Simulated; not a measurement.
## Band gap of WS2 (layers cut from the bulk crystal) from density functionals to GW

Aim: the gap of WS2 (layers cut from the bulk crystal) at several levels of theory on one structure, with the time that each takes.

Method: density functionals, hybrids and G0W0, plane waves, PAW.

## Step 1: Starting point

The cell holds 3 atoms: 2 S and 1 W. Cell: a = 3.160 Å, b = 3.160 Å, c = 29.500 Å, α = 90.0°, β = 90.0°, γ = 120.0°. It derives from WS2. Vacuum lies along c.

The structure was relaxed with PBE-D3(BJ). The runs that relaxed it are not among those shown. Spin-orbit coupling is left out unless a step names it. The Coulomb interaction is cut off across the vacuum.

The logs state that the PAW files were generated under PBE.

## Step 2: PBE on the 9×9×1 mesh

Levels along a band path and on the mesh show where this functional puts the band edges.

This step: DFT, PBE, plane waves, PAW; PAW set soft_1.

input.yaml reads:

```yaml
crystal:
  lattice:
    - [3.1596916238, 0.0, 0.0]
    - [-1.5798458119, 2.7363732143, 0.0]
    - [0.0, 0.0, 29.5]
  atoms:
    - { symbol: S, position: [0.6666666667, 0.3333333333, 0.4465721937] }
    - { symbol: W, position: [0.3333333333, 0.6666666667, 0.5] }
    - { symbol: S, position: [0.6666666667, 0.3333333333, 0.5534278063] }
  periodic: [true, true, false]
kpoints:
  mp_grid: { grid: [9, 9, 1] }
  band_path:
    path:
      - [0, 0, 0]
      - [0.5, 0, 0]
      - [0.3333333333333, 0.3333333333333, 0]
      - [0, 0, 0]
    npoints: 10
hamiltonian:
  xc: pbe
  pseudopotentials: { kind: paw, paw: { folder: soft_1 } }
scf:
  occupations: { method: fermi_dirac, width: 0.02 }
  n_extra_bands: 5
output:
  eigenvalues: true
  write_density: true
  write_potential: true
  elf: true
  volumetric_format: npy
```

Launch:

```
> dft run input.yaml --threads 2 --pin off --max-ram 73728MiB --backend cuda --events-out ev --progress --plain --runs-dir out --devices 1 --max-vram 13GiB
```

Numbers of over 12 decimals in the logs are rounded to 6 here.

The program printed:

```text
scf.n_extra_bands = 5 over 13 filled bands (N_el = 26.0): the run solves 18 bands
GPUs: using 1 of 1 available (devices: 1).
Engine: dft, x86_64-unknown-linux-gnu
Pseudopotentials: kind: paw
Pseudopotential: S, paw, valence charge 6, recommended cutoff 420 eV (normal), soft_1/S.paw
Pseudopotential: W, paw, valence charge 14, recommended cutoff 420 eV (normal), soft_1/W.paw
Functional definition: PBE
  parameter kappa = 0.804
  parameter beta = 0.066725
  exchange = pbe_x(kappa = kappa, mu = beta*pi^2/3)
  correlation = pbe_c(beta = beta)
device memory: the entry about to start is reckoned to put 1.6 GiB on a device that reports 71.2 GiB free (of which the cap on the GPU budget leaves the run 13.0 GiB)
GPU FFT provider: cuFFT
GPU libraries: cuBLAS 13.8.2, cuFFT 12.4.0, cuSOLVER 12.3.4
Crystal: 3 atoms, lattice volume = 255.060 Å³
Basis set: ecut = 420 eV, 4935 PW (Γ)
Bands: 18, of which v1, the nominal top of the filled ones, is band 13 counted from 1 (12 counted from 0)
Symmetry: 12 space group operations
Space group: P-6m2 (ITA 187), of the structure as read, at distance tolerance 6.3e-5 Å
k-points: 12 of 81 (time reversal used)
Non-local potential: S, projectors of the file, l = 0: 2, l = 1: 2, l = 2: 1
Non-local potential: W, projectors of the file, l = 0: 3, l = 1: 2, l = 2: 2, l = 3: 1
PAW form: soft (Blöchl's): semilocal exchange-correlation on the pseudo side does not see the compensation charge
PAW one-centre angular grid: S, 110 points (default); XC on 64 Gauss nodes
PAW one-centre angular grid: W, 590 points (default); XC on 64 Gauss nodes
Initial density: superposition of atomic densities (neutral atoms: chi_scale 0, normalization atom)
Initial wavefunctions: pseudopotential atomic-orbital guess
GPU buffer pool allocated for 115200 grid points (all kernels)
GPU transforms: local potential and band sums: pruned to the plane-wave sphere, on 24×24×200
Functional: x = pbe(κ = 0.804, μ = 0.219515), c = pbe(β = 0.066725)
SCF iter   1: F=—  HF=-12192.943647 eV  |F-HF|=—  |Δ(HF+E_count)|=         —  Δρ=2.16e-2  dr2=1.36e0  ethr=3.10e-3  ⟨swp⟩=19.8  Hψ=2609  notcnv=0
preconditioner: auto → none  [insulator: Δε(μ)=1.923 eV  Ē_g=9.702 eV  σ=0.020 eV  W_gap=1.00  n_scr=16 (ndim 8)  ℏωp=9.9 eV  f_vac=0.756  D(μ)=0.00/eV (n_scr^D=0)  ε∞_Penn≈2.0]
SCF iter   2: F=—  HF=-12192.563585 eV  |F-HF|=—  |Δ(HF+E_count)|=   3.80e-1  Δρ=9.20e-3  dr2=2.28e-1  ethr=3.10e-3  ⟨swp⟩=4.5  Hψ=653  notcnv=0  defer=12
SCF iter   3: F=—  HF=-12192.589959 eV  |F-HF|=—  |Δ(HF+E_count)|=   2.64e-2  Δρ=7.48e-3  dr2=4.08e-1  ethr=8.76e-4  ⟨swp⟩=4.3  Hψ=519  notcnv=0  defer=12
SCF iter   4: F=—  HF=-12192.526316 eV  |F-HF|=—  |Δ(HF+E_count)|=   6.36e-2  Δρ=3.42e-3  dr2=2.04e-2  ethr=8.76e-4  ⟨swp⟩=3.5  Hψ=446  notcnv=0  defer=12
SCF iter   5: F=—  HF=-12192.526101 eV  |F-HF|=—  |Δ(HF+E_count)|=   2.16e-4  Δρ=6.35e-4  dr2=1.94e-3  ethr=7.86e-5  ⟨swp⟩=3.5  Hψ=455  notcnv=0  defer=12
SCF iter   6: F=—  HF=-12192.525891 eV  |F-HF|=—  |Δ(HF+E_count)|=   2.09e-4  Δρ=2.47e-4  dr2=1.10e-4  ethr=7.45e-6  ⟨swp⟩=2.8  Hψ=395  notcnv=0  defer=12
SCF iter   7: F=—  HF=-12192.525845 eV  |F-HF|=—  |Δ(HF+E_count)|=   4.61e-5  Δρ=7.07e-5  dr2=3.07e-5  ethr=4.23e-7  ⟨swp⟩=3.8  Hψ=500  notcnv=0  defer=12
SCF iter   8: F=—  HF=-12192.525971 eV  |F-HF|=—  |Δ(HF+E_count)|=   1.25e-4  Δρ=2.18e-5  dr2=2.99e-6  ethr=1.18e-7  ⟨swp⟩=3.1  Hψ=372  notcnv=0  defer=12
SCF iter   9: F=-12192.525970 eV  HF=-12192.525970 eV  |F-HF|=7.61e-8  |Δ(HF+E_count)|=   5.26e-7  Δρ=4.85e-6  dr2=9.02e-8  ethr=3.85e-10  ⟨swp⟩=16.2  Hψ=1482  notcnv=0
SCF 1 converged in 9 iterations: F = -12192.525970 eV  dr2 = 9.02e-8
[...]
device memory: the entry about to start is reckoned to put 1.6 GiB on a device that reports 65.4 GiB free (of which the cap on the GPU budget leaves the run 13.0 GiB)
NSCF: frozen V_eff on 31 k-points, pencils in batches of 32, up to order 80
WARN: The output density's exchange-correlation potential varies sharply where the density is thin. Do not read a vacuum level from v_tot or v_xc, or from such a field of the output density. On a cell that repeats whose density bears no net charge and no dipole along the vacuum's axis use v_es (v_loc + v_h of the components); under efield.dipole_correction with no amplitude use v_es + v_field, which holds any externa [...]
SCF converged after 9 iterations
Free energy (F): -12192.525970 eV
Harris-Foulkes:  -12192.525970 eV  (|F-HF|=7.61e-8)
Internal energy: -12192.525970 eV  (E = F + TS)
E sigma→0 (E₀):  -12192.525970 eV
Fermi energy:    -4.725506 eV
--- Per-component energies (eV) ---
  E_band       = -622.091715
  E_kinetic    = 634.159860
  E_local      = -43532.024067  (includes V_loc(G=0)·N_el)
  E_nonlocal   = 43.788459
  E_hartree    = 21405.270715
  E_xc         = -445.877981
  E_vxc        = -397.318762  (∫ρ·V_xc dr)
  E_paw        = -9794.686430  (= ΣΔE_a)
  E_vpaw       = -181.245435  (= ΣTr[D̂ρ^β])
  E_aug_tail   = 0.000155  (compensation charges beyond the density's cutoff)
  E_ewald      = 19496.843319
  E_smearing   = -0.000000  (= −TS)
  E_closure    = -0.000000  (closes the sum)
  Σ components = -12192.525970   (vs F -12192.525970, Δ=0.00e0)
--- Band table (eV; the first three rows and the last of 12) ---
  k-point 0: bands = [... 9 lower, -7.8798, -7.2534, -7.2534, -5.8176, -2.7463, -2.7463, -2.6148, -2.6148, ... 1 higher]
  k-point 1: bands = [... 9 lower, -8.2987, -7.5651, -7.0600, -5.9176, -3.0750, -2.8804, -2.7884, -2.3824, ... 1 higher]
  k-point 2: bands = [... 9 lower, -8.1894, -7.7856, -7.2773, -6.4191, -3.4318, -3.0670, -2.6310, -1.6886, ... 1 higher]
  k-point 11: bands = [... 9 lower, -9.5819, -8.9741, -8.1157, -5.6854, -3.7656, -2.3916, -1.6130, -0.0453, ... 1 higher]
```

The job ended after 11 s (1 × NVIDIA H100 80GB HBM3 (shared by 6 runs) with 2 threads of AMD EPYC 7R13 (Zen 3), shared host; peak memory 0.96 GiB).

The column dr2 measures how far the density is from self-consistency, as an energy; F and HF (Harris–Foulkes) agree once it is small.

This step gave:

```
filled bands                    : 13
gap                             : 1.920 eV
valence top at                  : K
conduction bottom at            : K
least direct gap                : 1.920 eV
cell height                     : 29.5 Å
thickness between outer atoms   : 3.152 Å
ionisation potential (top face) : 5.685 eV
electron affinity (top face)    : 3.766 eV
```

Over mesh and path the gap is 1.920 eV, direct, at k = (0.333, 0.333, 0.000). The program's warnings for this run: xc potential rough in thin density.

## Step 3: PBE+SOC on the 9×9×1 mesh

This run has two-component orbitals with spin-orbit coupling.

This step: DFT, PBE with spin-orbit coupling, plane waves, PAW; PAW set soft_1.

input.yaml reads:

```yaml
crystal:
  lattice:
    - [3.1596916238, 0.0, 0.0]
    - [-1.5798458119, 2.7363732143, 0.0]
    - [0.0, 0.0, 29.5]
  atoms:
    - { symbol: S, position: [0.6666666667, 0.3333333333, 0.4465721937] }
    - { symbol: W, position: [0.3333333333, 0.6666666667, 0.5] }
    - { symbol: S, position: [0.6666666667, 0.3333333333, 0.5534278063] }
  periodic: [true, true, false]
kpoints:
  mp_grid: { grid: [9, 9, 1] }
  band_path:
    path: [[0.0, 0.0, 0.0], [0.5, 0.0, 0.0], [0.3333333333, 0.3333333333, 0.0]]
    npoints: 1
hamiltonian:
  xc: pbe
  pseudopotentials: { kind: paw_fr, paw: { folder: soft_1 } }
scf:
  occupations: { method: fixed }
  n_extra_bands: 10
magnetization:
  noncollinear: true
  spin_orbit: true
output:
  eigenvalues: true
```

The program printed:

```text
[...]
GPUs: using 1 of 1 available (devices: 1).
[...]
non-collinear run that drives no moment, with spin-orbit: no starting moment large enough to seed its density (crystal.atoms[].spin), no starting occupations that ask for one, no magnetisation constraint and no magnetic field, so the semilocal B_xc is pinned to zero
[...]
GPU FFT provider: cuFFT
GPU libraries: cuBLAS 13.8.2, cuFFT 12.4.0, cuSOLVER 12.3.4
Crystal: 3 atoms, lattice volume = 255.060 Å³
Basis set: ecut = 420 eV, 4935 PW (Γ)
Bands: 36, of which v1, the nominal top of the filled ones, is band 26 counted from 1 (25 counted from 0)
Symmetry: 12 space group operations + 12 with time reversal
[...]
k-points: 12 of 81 (time reversal used)
Projection manifold: j_resolved (fully-relativistic pseudo-atomic orbitals)
[...]
GPU buffer pool allocated for 115200 grid points (all kernels)
[...]
NSCF: frozen V_eff on 3 k-points
SCF converged after 9 iterations
Magnetization: |M| = 0.0000 μB,  M = (+0.0000, +0.0000, +0.0000) μB
Absolute magnetization: 0.0000 μB (∫|m|)
  site 0: m = (+0.0000, +0.0000, +0.0000) μB, |m| = 0.0000 μB  (R = 0.99 Å)
  site 1: m = (+0.0000, +0.0000, +0.0000) μB, |m| = 0.0000 μB  (R = 0.99 Å)
  site 2: m = (+0.0000, +0.0000, +0.0000) μB, |m| = 0.0000 μB  (R = 0.99 Å)
Free energy (F): -12217.151001 eV
[...]
Internal energy: -12217.151001 eV  (E = F + TS)
E sigma→0 (E₀):  -12217.151001 eV
Fermi energy:    -5.466420 eV
[...]
--- Band table (eV; the first three rows and the last of 12) ---
  k-point 0: bands = [... 22 lower, -7.1426, -7.1426, -5.7850, -5.7850, -2.8240, -2.8240, -2.7970, -2.7970, ... 6 higher]
  k-point 1: bands = [... 22 lower, -7.0586, -7.0586, -5.8921, -5.8921, -3.1452, -3.1452, -2.8426, -2.8426, ... 6 higher]
  k-point 2: bands = [... 22 lower, -7.2749, -7.2749, -6.3966, -6.3966, -3.4870, -3.4870, -3.0257, -3.0257, ... 6 higher]
  k-point 11: bands = [... 22 lower, -8.1540, -8.0848, -5.8861, -5.4664, -3.8052, -3.7698, -2.4052, -2.3766, ... 6 higher]
```

Run time: 8.5 s. Hardware: 1 × NVIDIA H100 80GB HBM3 (shared by 6 runs) with 2 threads; peak memory 0.95 GiB.

This step gave:

```yaml
gap: 1.661 eV
valence_top_at: K
conduction_bottom_at: K
least_direct_gap: 1.661 eV
cell_height: 29.5 Å
thickness_between_outer_atoms: 3.152 Å
ionisation_potential_top_face: 5.466 eV
electron_affinity_top_face: 3.805 eV
```

Over mesh and listed points the gap is 1.661 eV, direct, at k = (0.333, 0.333, 0.000). PBE+SOC against PBE: 1.661 − 1.920 = −0.259 eV, with the same mesh, set of files (read in its fully relativistic form for the spin-orbit run) and cutoff, and both edges at the same k points. The spin-orbit run sees mesh and listed points alone, so its gap is an upper bound: the coupling can move an edge off these points, the more so as this crystal has no centre of inversion, and the change over the zone, its sign included where it is small, is not known.

## Step 4: HSE06 on the 9×9×1 mesh

HSE06 mixes in a quarter of exact exchange at short range.

This step: DFT, HSE06, plane waves, PAW; PAW set soft_1.

Edit input.yaml of step 3 so:

```diff
@@ -16,10 +16,7 @@
 hamiltonian:
-  xc: pbe
-  pseudopotentials: { kind: paw_fr, paw: { folder: soft_1 } }
+  xc: hse06
+  pseudopotentials: { kind: paw, paw: { folder: soft_1 } }
 scf:
   occupations: { method: fixed }
-  n_extra_bands: 10
-magnetization:
-  noncollinear: true
-  spin_orbit: true
+  n_extra_bands: 5
 output:
```

The program printed:

```text
[...]
GPUs: using 1 of 1 available (devices: 1).
[...]
davidson cushion auto → on  (no smearing: the cushion is to keep the highest requested band from converging to the state above it; pin scf.eigensolver.cushion to override)
[...]
GPU FFT provider: cuFFT
GPU libraries: cuBLAS 13.8.2, cuFFT 12.4.0, cuSOLVER 12.3.4
Crystal: 3 atoms, lattice volume = 255.060 Å³
Basis set: ecut = 420 eV, 4935 PW (Γ)
[...]
k-point 0: bands = [... 9 lower, -8.6681, -7.8814, -7.8814, -6.2550, -2.4196, -2.4196, -2.3202, -2.3202, ... 1 higher]
  k-point 1: bands = [... 9 lower, -9.1079, -8.2292, -7.7400, -6.3814, -2.8216, -2.5556, -2.5165, -2.0161, ... 1 higher]
  k-point 2: bands = [... 9 lower, -8.9348, -8.5429, -8.0135, -6.9514, -3.2172, -2.8251, -2.2853, -1.2414, ... 1 higher]
  k-point 11: bands = [... 9 lower, -10.5788, -9.8724, -8.9632, -6.0898, -3.6747, -2.0118, -1.2041, 0.5793, ... 1 higher]
  the weakly bound empty levels are not read free of the cell's end (exact_exchange)
[key lines of the parts left out:]
Free energy (F): -12194.497163 eV
Fermi energy:    -6.089809 eV
```

The job ended after 23 s (1 × NVIDIA H100 80GB HBM3 (shared by 6 runs) with 2 threads; peak memory 1.6 GiB; 26 s of CPU time).

Numbers from this step:

```yaml
gap: 2.415 eV
valence_top_at: K
conduction_bottom_at: K
least_direct_gap: 2.415 eV
ionisation_potential_top_face: 6.090 eV
electron_affinity_top_face: 3.675 eV
exact_exchange_fraction: 0.25
```

Over mesh and listed points the gap is 2.415 eV, direct, at k = (0.333, 0.333, 0.000). HSE06 against PBE: 2.415 − 1.920 = +0.495 eV, with the same mesh, files and cutoff, and both edges at the same k points.

## Step 5: G0W0@PBE, 9×9×1 mesh, 339 empty bands, screening to 70 eV, PAW set soft_1 files

G0W0 replaces the xc potential by a self-energy built once from the orbitals of the start. Levels are corrected in the window of bands that the input names, at points of the mesh.

This step: G0W0 on PBE, plane waves, PAW; PAW set soft_1.

Edit input.yaml of step 4 so:

```diff
@@ -12,7 +12,4 @@
   mp_grid: { grid: [9, 9, 1] }
-  band_path:
-    path: [[0.0, 0.0, 0.0], [0.5, 0.0, 0.0], [0.3333333333, 0.3333333333, 0.0]]
-    npoints: 1
 hamiltonian:
-  xc: hse06
+  xc: pbe
   pseudopotentials: { kind: paw, paw: { folder: soft_1 } }
@@ -20,4 +17,8 @@
   occupations: { method: fixed }
-  n_extra_bands: 5
-output:
-  eigenvalues: true
+  convergence: { dr2_threshold: 1.0e-10 }
+gw:
+  n_empty_bands: 339
+  ecut_chi: 70.0
+  qp_bands: [v2, c2]
+  qp_kpoints: band_edges
+  screening: { model: contour_deformation }
```

The program printed:

```text
GPUs: using 1 of 1 available (devices: 1).
[...]
GPU FFT provider: cuFFT
GPU libraries: cuBLAS 13.8.2, cuFFT 12.4.0, cuSOLVER 12.3.4
Crystal: 3 atoms, lattice volume = 255.060 Å³
Basis set: ecut = 420 eV, 4935 PW (Γ)
Bands: 17, of which v1, the nominal top of the filled ones, is band 13 counted from 1 (12 counted from 0)
Symmetry: 12 space group operations
[...]
k-points: 12 of 81 (time reversal used)
[...]
1    15     -2.8801   -13.6185    -3.9269   -18.2931  0.7464    -2.1181    -2.1325  root
[...]
11    12     -8.1155   -19.8636     2.8254   -16.6436  0.7062    -8.5156    -8.5100  root
    11    13     -5.6851   -18.8194     0.5074   -18.1494  0.7446    -5.8481    -5.8477  root
    11    14     -3.7654   -15.8388    -3.4053   -19.9091  0.7453    -3.0910    -3.1005  root
    11    15     -2.3914   -12.1305    -4.1599   -17.0045  0.7429    -1.6627    -1.6772  root
[key lines of the parts left out:]
SCF converged after 12 iterations
Free energy (F): -12192.525970 eV
Fermi energy:    -5.685149 eV
```

Elapsed: 49 s, on 1 × NVIDIA H100 80GB HBM3 (shared by 6 runs) with 2 threads; peak memory 1.7 GiB; 63 s of CPU time.

Numbers from this step:

```yaml
bands_summed: 352
plane_waves_in_the_screening_matrix: 329
g0w0_gap_over_the_corrected_points: 2.747 eV
k_of_the_valence_top: 0.3333, 0.3333, 0
k_of_the_conduction_bottom: 0.3333, 0.3333, 0
starting_gap_on_the_mesh: 1.920 eV
z_at_the_valence_top: 0.7446
z_at_the_conduction_bottom: 0.7453
least_direct_g0w0_gap_over_the_corrected_points: 2.747 eV
```

Over 10 of 12 irreducible mesh points the G0W0 gap is 2.747 eV, direct, at k = (0.333, 0.333, 0.000). The PBE gap of this run on the mesh is 1.920 eV. The two states that bound the G0W0 gap lie that far apart at the start, so the correction of the gap is 2.747 − 1.920 = +0.827 eV.

## Step 6: All levels together

Each gap is the least one over the points named; times are wall times on shared hosts, not benchmarks. A G0W0 time includes the run's own self-consistent start. Runs with listed points see these and the mesh alone, so an edge that moves elsewhere is missed. Rows marked * are further runs, not shown as steps, whose inputs differ from the G0W0 step on the same start in the columns given; solver thresholds can differ too.

| level | mesh | files, cutoff | bands summed, screening | points | gap (eV) | valence top | conduction bottom | least direct gap (eV) | time |
| --- | --- | --- | --- | --- | --- | --- | --- | --- | --- |
| PBE | 9×9×1 | soft_1 PAW, 420 eV | - | mesh and path | 1.920 | (0.333, 0.333, 0.000) | (0.333, 0.333, 0.000) | 1.920 | 11 s |
| PBE+SOC | 9×9×1 | soft_1 PAW, 420 eV | - | mesh and listed points | 1.661 | (0.333, 0.333, 0.000) | (0.333, 0.333, 0.000) | 1.661 | 8.5 s |
| HSE06 | 9×9×1 | soft_1 PAW, 420 eV | - | mesh and listed points | 2.415 | (0.333, 0.333, 0.000) | (0.333, 0.333, 0.000) | 2.415 | 23 s |
| G0W0@PBE* | 9×9×1 | soft_1 PAW, 420 eV | 148, 38 eV | 10 of 12 irreducible mesh points | 2.773 | (0.333, 0.333, 0.000) | (0.333, 0.333, 0.000) | 2.773 | 20 s |
| G0W0@PBE | 9×9×1 | soft_1 PAW, 420 eV | 352, 70 eV | 10 of 12 irreducible mesh points | 2.747 | (0.333, 0.333, 0.000) | (0.333, 0.333, 0.000) | 2.747 | 49 s |

## Step 7: What came out

```
PBE, over mesh and path                                            : 1.920 eV
PBE+SOC, over mesh and listed points                               : 1.661 eV
HSE06, over mesh and listed points                                 : 2.415 eV
G0W0@PBE (352 bands, 9×9×1), over 10 of 12 irreducible mesh points : 2.747 eV
known limits                                                       : finite bands, screening cutoff and k mesh; no spin-orbit coupling in G0W0; screening cutoff under 40 eV in some runs
```

What this shows: The rows run from 1.661 eV (PBE+SOC) to 2.773 eV (G0W0@PBE (148 bands, 9×9×1)). They differ in bands and screening cutoff of G0W0 and the points over which the gap was sought as well as in level, so only pairs that share these are like for like. PBE+SOC against PBE: 1.661 − 1.920 = −0.259 eV, with the same mesh, set of files (read in its fully relativistic form for the spin-orbit run) and cutoff, and both edges at the same k points. The spin-orbit run sees mesh and listed points alone, so its gap is an upper bound: the coupling can move an edge off these points, the more so as this crystal has no centre of inversion, and the change over the zone, its sign included where it is small, is not known. HSE06 against PBE: 2.415 − 1.920 = +0.495 eV, with the same mesh, files and cutoff, and both edges at the same k points. G0W0@PBE (352 bands, 9×9×1) moves the gap of its own start on the mesh by 2.747 − 1.920 = +0.827 eV, between the same two levels. Both edges that PBE shows over mesh and path lie at k points where levels were corrected. Levels at other points were not corrected, so a lower G0W0 gap elsewhere in the zone is not ruled out. What spin-orbit coupling does to the G0W0 levels was not computed, so no sum with the G0W0 gap is formed. For G0W0@PBE: from 148 bands and 38 eV to 352 bands and 70 eV the gap moves by 2.747 − 2.773 = −0.026 eV; bands and screening cutoff rise together, so their parts are not told apart. Two runs can't test a law of convergence, so the limit is not known. The G0W0 runs are scalar-relativistic. No pair of G0W0 runs that differ in the mesh alone is shown (9×9×1 is a supercell whose nearest images lie 28 Å apart), so the error from the mesh is not known here. G0W0 is shown with one set of atomic data (soft_1 PAW), so the error from the files is not known here. A screening cutoff under 40 eV is crude: G0W0@PBE with 148 bands at 38 eV.

[Paths, hosts, dates, memory and timing lines, banners, echoed tables and standing remarks are left out of the program output.]

[Logs are printed without paths, hosts, clocks, repeated set-up lines and the standing remarks that a program may print on its own settings, such as how far it seeks lower states.]

[Runs of the session that timed out or met a known fault of the program may be left out.]

[Cells called generated may have been cut or substituted from an entry of the Crystallography Open Database or the Materials Project.]

[Hosts, paths, dates, database ids (printed as entryN), source tags and the programs' standing remarks are cut or masked in the printed files.]
